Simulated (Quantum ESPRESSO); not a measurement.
# CaO (Lime): the gap against the share of exact exchange, part 3 of 3

Aim: the gap of CaO (Lime) for a series of mixing parameters, and the slope.

Quantum ESPRESSO 7.5; DFT PBE, scalar-relativistic, plane waves, PseudoDojo norm-conserving pseudopotentials, table sr-pbe-0.4.1-standard (the session's first sound run).

So far. Step 6 (Hybrid run, α = 0.15): At α = 0.15 the gap is 5.069 eV, +476 meV from α = 0.1.

## Step 7: Hybrid run, α = 0.2

Level of this step: DFT PBE0-type hybrid, scalar-relativistic, plane waves, PseudoDojo norm-conserving pseudopotentials, table sr-pbe-0.4.1-standard (Quantum ESPRESSO).

The geometry of step 6 again, with the exact exchange changed.

The input, scf.in:

```
&CONTROL
  calculation = 'scf'
  prefix      = 'x'
  outdir      = './tmp'
  pseudo_dir  = './pseudo'
  tprnfor     = .false.
  tstress     = .false.
/
&SYSTEM
  ibrav        = 0
  nat          = 2
  ntyp         = 2
  ecutwfc      = 84.0
  input_dft    = 'pbe0'
  occupations  = 'fixed'
  nbnd         = 10
  nqx1         = 4
  nqx2         = 4
  nqx3         = 4
  ecutfock     = 126
  exx_fraction = 0.2
/
&ELECTRONS
  conv_thr         = 1.0d-08
  mixing_beta      = 0.7
  electron_maxstep = 100
/
ATOMIC_SPECIES
 Ca     40.0780  Ca.upf
 O      15.9990  O.upf
CELL_PARAMETERS angstrom
     0.000000000    2.406500000    2.406500000
     2.406500000    0.000000000    2.406500000
     2.406500000    2.406500000    0.000000000
ATOMIC_POSITIONS crystal
 Ca     0.000000000   0.000000000   0.000000000
 O      0.500000000   0.500000000   0.500000000
K_POINTS automatic
 4 4 4 0 0 0
```

On the command line:

```bash
OMP_NUM_THREADS=1 mpirun -n 4 pw.x -nk 4 -in scf.in > scf.out
```

The program printed:

```text
[banner, memory and clock lines left out]
Program PWSCF v.7.5

     IMPORTANT: XC functional enforced from input :
     Exchange-correlation= PBE0
                           (   6   4   8   4   0   0   0)
     EXX-fraction              =        0.25
     Any further DFT definition will be discarded
     Please, verify this is what you really want

     EXX fraction changed:   0.20
     Message from routine setup :
     BEWARE: nonlinear core correction is not consistent with hybrid XC
[...]
estimated scf accuracy    <          3.3E-10 Ry

     convergence has been achieved in   3 iterations

     Using ACE for calculation of exact exchange
     ACE projected onto    10 (nbndproj) and applied to    10 (nbnd) bands

!!   total energy              =    -109.68870882 Ry
     Harris-Foulkes estimate   =    -109.68870882 Ry
     est. exchange err (dexx)  =          9.1E-09 Ry
     - averaged Fock potential =       6.52208060 Ry
     + Fock energy (ACE)       =      -3.26105086 Ry

     EXX self-consistency reached

     XML data file, charge density, pseudopotentials, collected wavefunctions
```

The job ended after 26 s (4 MPI ranks of Arm Neoverse V2, shared host; peak memory 0.2 GiB; 1.7 min of CPU time).

At α = 0.2 the gap is 5.550 eV, +481 meV from α = 0.15.

## Step 8: Hybrid run, α = 0.25

The geometry of step 7 again, with the exact exchange changed.

scf.in, as its differences from that of step 7:

```diff
@@ -20,3 +20,3 @@
   ecutfock     = 126
-  exx_fraction = 0.2
+  exx_fraction = 0.25
 /
```

The program printed:

```text
[banner, memory and clock lines left out]
Program PWSCF v.7.5

     IMPORTANT: XC functional enforced from input :
     Exchange-correlation= PBE0
                           (   6   4   8   4   0   0   0)
     EXX-fraction              =        0.25
     Any further DFT definition will be discarded
     Please, verify this is what you really want

     EXX fraction changed:   0.25
     Message from routine setup :
     BEWARE: nonlinear core correction is not consistent with hybrid XC
[...]
estimated scf accuracy    <          7.4E-11 Ry

     convergence has been achieved in   3 iterations

     Using ACE for calculation of exact exchange
     ACE projected onto    10 (nbndproj) and applied to    10 (nbnd) bands

!!   total energy              =    -109.41860097 Ry
     Harris-Foulkes estimate   =    -109.41860097 Ry
     est. exchange err (dexx)  =          3.8E-09 Ry
     - averaged Fock potential =       8.15515454 Ry
     + Fock energy (ACE)       =      -4.07758394 Ry

     EXX self-consistency reached

     XML data file, charge density, pseudopotentials, collected wavefunctions
```

The job ended after 32 s (4 MPI ranks; peak memory 0.2 GiB).

At α = 0.25 the gap is 6.035 eV, +485 meV from α = 0.2.

## Step 9: Hybrid run, α = 0.3

The geometry of step 8 again, with the exact exchange changed.

scf.in, as its differences from that of step 8:

```diff
@@ -20,3 +20,3 @@
   ecutfock     = 126
-  exx_fraction = 0.25
+  exx_fraction = 0.3
 /
```

The program printed:

```text
[banner, memory and clock lines left out]
Program PWSCF v.7.5

     IMPORTANT: XC functional enforced from input :
     Exchange-correlation= PBE0
                           (   6   4   8   4   0   0   0)
     EXX-fraction              =        0.25
     Any further DFT definition will be discarded
     Please, verify this is what you really want

     EXX fraction changed:   0.30
     Message from routine setup :
     BEWARE: nonlinear core correction is not consistent with hybrid XC
[...]
estimated scf accuracy    <          5.2E-11 Ry

     convergence has been achieved in   3 iterations

     Using ACE for calculation of exact exchange
     ACE projected onto    10 (nbndproj) and applied to    10 (nbnd) bands

!!   total energy              =    -109.14896284 Ry
     Harris-Foulkes estimate   =    -109.14896284 Ry
     est. exchange err (dexx)  =          8.0E-09 Ry
     - averaged Fock potential =       9.78908091 Ry
     + Fock energy (ACE)       =      -4.89455129 Ry

     EXX self-consistency reached

     XML data file, charge density, pseudopotentials, collected wavefunctions
```

Elapsed: 31 s, on 4 MPI ranks; peak memory 0.2 GiB; 2 min of CPU time.

At α = 0.3 the gap is 6.525 eV, +490 meV from α = 0.25.

## Step 10: Hybrid run, α = 0.35

Against step 9, at the same geometry, the exact exchange changes.

scf.in, as its differences from that of step 9:

```diff
@@ -20,3 +20,3 @@
   ecutfock     = 126
-  exx_fraction = 0.3
+  exx_fraction = 0.35
 /
```

The program printed:

```text
[banner, memory and clock lines left out]
Program PWSCF v.7.5

     IMPORTANT: XC functional enforced from input :
     Exchange-correlation= PBE0
                           (   6   4   8   4   0   0   0)
     EXX-fraction              =        0.25
     Any further DFT definition will be discarded
     Please, verify this is what you really want

     EXX fraction changed:   0.35
     Message from routine setup :
     BEWARE: nonlinear core correction is not consistent with hybrid XC
[...]
estimated scf accuracy    <          3.4E-09 Ry

     convergence has been achieved in   1 iterations

     Using ACE for calculation of exact exchange
     ACE projected onto    10 (nbndproj) and applied to    10 (nbnd) bands

!!   total energy              =    -108.87977980 Ry
     Harris-Foulkes estimate   =    -108.87977980 Ry
     est. exchange err (dexx)  =          3.2E-09 Ry
     - averaged Fock potential =      11.42387094 Ry
     + Fock energy (ACE)       =      -5.71194998 Ry

     EXX self-consistency reached

     XML data file, charge density, pseudopotentials, collected wavefunctions
```

Run time: 35 s. Hardware: 4 MPI ranks; peak memory 0.2 GiB; 2.3 min of CPU time.

At α = 0.35 the gap is 7.018 eV, +494 meV from α = 0.3.

## Step 11: Hybrid run, α = 0.4

Against step 10, at the same geometry, the exact exchange changes.

scf.in, as its differences from that of step 10:

```diff
@@ -20,3 +20,3 @@
   ecutfock     = 126
-  exx_fraction = 0.35
+  exx_fraction = 0.4
 /
```

The program printed:

```text
[banner, memory and clock lines left out]
Program PWSCF v.7.5

     IMPORTANT: XC functional enforced from input :
     Exchange-correlation= PBE0
                           (   6   4   8   4   0   0   0)
     EXX-fraction              =        0.25
     Any further DFT definition will be discarded
     Please, verify this is what you really want

     EXX fraction changed:   0.40
     Message from routine setup :
     BEWARE: nonlinear core correction is not consistent with hybrid XC
[...]
estimated scf accuracy    <          7.3E-09 Ry

     convergence has been achieved in   1 iterations

     Using ACE for calculation of exact exchange
     ACE projected onto    10 (nbndproj) and applied to    10 (nbnd) bands

!!   total energy              =    -108.61103805 Ry
     Harris-Foulkes estimate   =    -108.61103805 Ry
     est. exchange err (dexx)  =          8.3E-09 Ry
     - averaged Fock potential =      13.05937945 Ry
     + Fock energy (ACE)       =      -6.52971449 Ry

     EXX self-consistency reached

     XML data file, charge density, pseudopotentials, collected wavefunctions
```

Wall time 35 s (4 MPI ranks); peak memory 0.2 GiB.

At α = 0.4 the gap is 7.515 eV, +497 meV from α = 0.35.

## Step 12: Hybrid run, α = 0.45

The geometry of step 11 again, with the exact exchange changed.

scf.in, as its differences from that of step 11:

```diff
@@ -20,3 +20,3 @@
   ecutfock     = 126
-  exx_fraction = 0.4
+  exx_fraction = 0.45
 /
```

The program printed:

```text
[banner, memory and clock lines left out]
Program PWSCF v.7.5

     IMPORTANT: XC functional enforced from input :
     Exchange-correlation= PBE0
                           (   6   4   8   4   0   0   0)
     EXX-fraction              =        0.25
     Any further DFT definition will be discarded
     Please, verify this is what you really want

     EXX fraction changed:   0.45
     Message from routine setup :
     BEWARE: nonlinear core correction is not consistent with hybrid XC
[...]
estimated scf accuracy    <          1.8E-09 Ry

     convergence has been achieved in   1 iterations

     Using ACE for calculation of exact exchange
     ACE projected onto    10 (nbndproj) and applied to    10 (nbnd) bands

!!   total energy              =    -108.34272460 Ry
     Harris-Foulkes estimate   =    -108.34272460 Ry
     est. exchange err (dexx)  =          2.3E-09 Ry
     - averaged Fock potential =      14.69560635 Ry
     + Fock energy (ACE)       =      -7.34781697 Ry

     EXX self-consistency reached

     XML data file, charge density, pseudopotentials, collected wavefunctions
```

Run time: 41 s. Hardware: 4 MPI ranks; peak memory 0.2 GiB; 2.8 min of CPU time.

At α = 0.45 the gap is 8.015 eV, +500 meV from α = 0.4.

## Step 13: Results

* α = 0.01: gap 3.748 eV
* α = 0.05: gap 4.121 eV
* α = 0.1: gap 4.592 eV
* α = 0.15: gap 5.069 eV
* α = 0.2: gap 5.550 eV
* α = 0.25: gap 6.035 eV
* α = 0.3: gap 6.525 eV
* α = 0.35: gap 7.018 eV
* α = 0.4: gap 7.515 eV
* α = 0.45: gap 8.015 eV

**Reading.** The gap grows almost linearly with the share α of exact exchange: E_g = 3.63 eV + 9.70 eV · α, with a largest miss of 24 meV. The exchange is unscreened, so its long-range part is mixed in too and converges slowly with the mesh. The gap is read on the 4×4×4 mesh, with exchange summed on 4×4×4 points; an extremum off the mesh would lower it, and a coarse exchange sum shifts gap and slope. Total energies of these runs are not comparable with the semilocal one. The pseudopotentials and their core corrections were made with PBE.

[Launcher and loader lines and one remark on files are left out of these logs.]

[Logs are printed without paths, hosts, clocks, repeated set-up lines and the standing remarks that a program may print on its own settings, such as how far it seeks lower states.]

[Hosts, paths, dates, database ids (printed as entryN), source tags and the programs' standing remarks are cut or masked in the printed files.]
